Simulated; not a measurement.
## TiTe2 (P-3m1): vibrational entropy S against temperature, fitted and tested on a withheld row

System: TiTe2 (P-3m1), 1 Ti and 2 Te in the cell. Cell as run: a = 3.696, b = 3.696, c = 6.446 Å, angles 90.0, 90.0, 120.0°, 3 atoms. From the study “TiTe2 (P-3m1): from the cell to its phonons”.

Method: DFT PBEsol, scalar-relativistic, plane waves, PAW; PAW set soft_1. Settings shared by all rows: cutoff 420 eV, 15×15×8 k-mesh, 3×3×2 q-mesh, Methfessel-Paxton occupations, smearing width 0.2 eV, PAW set soft 1. The program's warnings: phonon interpolation lacks quadrupole term. Spin-orbit coupling is left out, which can matter for the heavy elements here. These are harmonic frequencies at zero temperature: anharmonic shifts, linewidths and thermal expansion are left out.

Harmonic thermodynamic functions per atom, from the density of states. Interpolated from a 3×3×2 q mesh.

Computed values, one withheld:

```csv
temperature (K),vibrational entropy S (J/mol-atom/K)
0,0.00
50,5.23
100,14.91
200,29.22
300,38.69
400,45.63
500,51.08
600,?
700,59.38
800,62.69
900,65.61
1000,68.22
```

**Question.** Choose a law, fit it, and give the withheld vibrational entropy S (temperature = 600 K).

**Law.** At high temperature the harmonic entropy is S = 3R [ln(T/θ₀) + 1] + b/T², with kθ₀ the geometric mean of ħω, so S − 3R ln T is a straight line in 1/T² (3R = 24.943 J/(mol K), T in K). Only rows from 300 K up are used. In symbols, S − 3R ln T = c0 + c1 (10⁴/T²), with vibrational entropy S in J/mol-atom/K.

**Fit.** Least squares on 7 rows: the means are 0.0388556 for 10⁴/T² and -103.936 for S − 3R ln T; the sums about the means are Sxx = 0.00819644 and Sxy = 0.0403007. So c1 = Sxy/Sxx = 4.9168 and c0 = -103.936 − c1 × 0.0388556 = -104.127.

```csv
temperature (K),10⁴/T²,S − 3R ln T,computed,fit,computed − fit
300,0.11111,-103.5817,38.69,38.691,-0.001
400,0.0625,-103.8175,45.63,45.628,0.002
500,0.04,-103.9335,51.08,51.083,-0.003
700,0.020408,-104.0262,59.38,59.380,0.000
800,0.015625,-104.0469,62.69,62.687,0.003
900,0.012346,-104.0649,65.61,65.609,0.001
1000,0.01,-104.0829,68.22,68.225,-0.005
```

The intercept is 3R (1 − ln θ₀), so θ₀ = exp(1 − c0/3R) = 177 K, or 123 cm⁻¹.

**Prediction.** At temperature = 600 K, 10⁴/T² = 0.027778, the fit gives S − 3R ln T = -103.9904, so the law predicts 55.571 J/mol-atom/K. The computed value is 55.57 J/mol-atom/K, within one unit of its last digit of the prediction. The row lies between fitted rows, so this is an interpolation.

Cost of the run (DFPT phonons, PBEsol, TiTe2, 3 atoms, k-mesh 15×15×8, cutoff 420 eV, q-mesh 3×3×2): 12 s of wall time on 1 × NVIDIA GB200 (shared by up to 2 runs) with 16 threads of Arm Neoverse V2, shared host.

[Logs are printed without paths, hosts, clocks, repeated set-up lines and the standing remarks that a program may print on its own settings, such as how far it seeks lower states.]

[Hosts, paths, dates, database ids (printed as entryN), source tags and the programs' standing remarks are cut or masked in the printed files.]
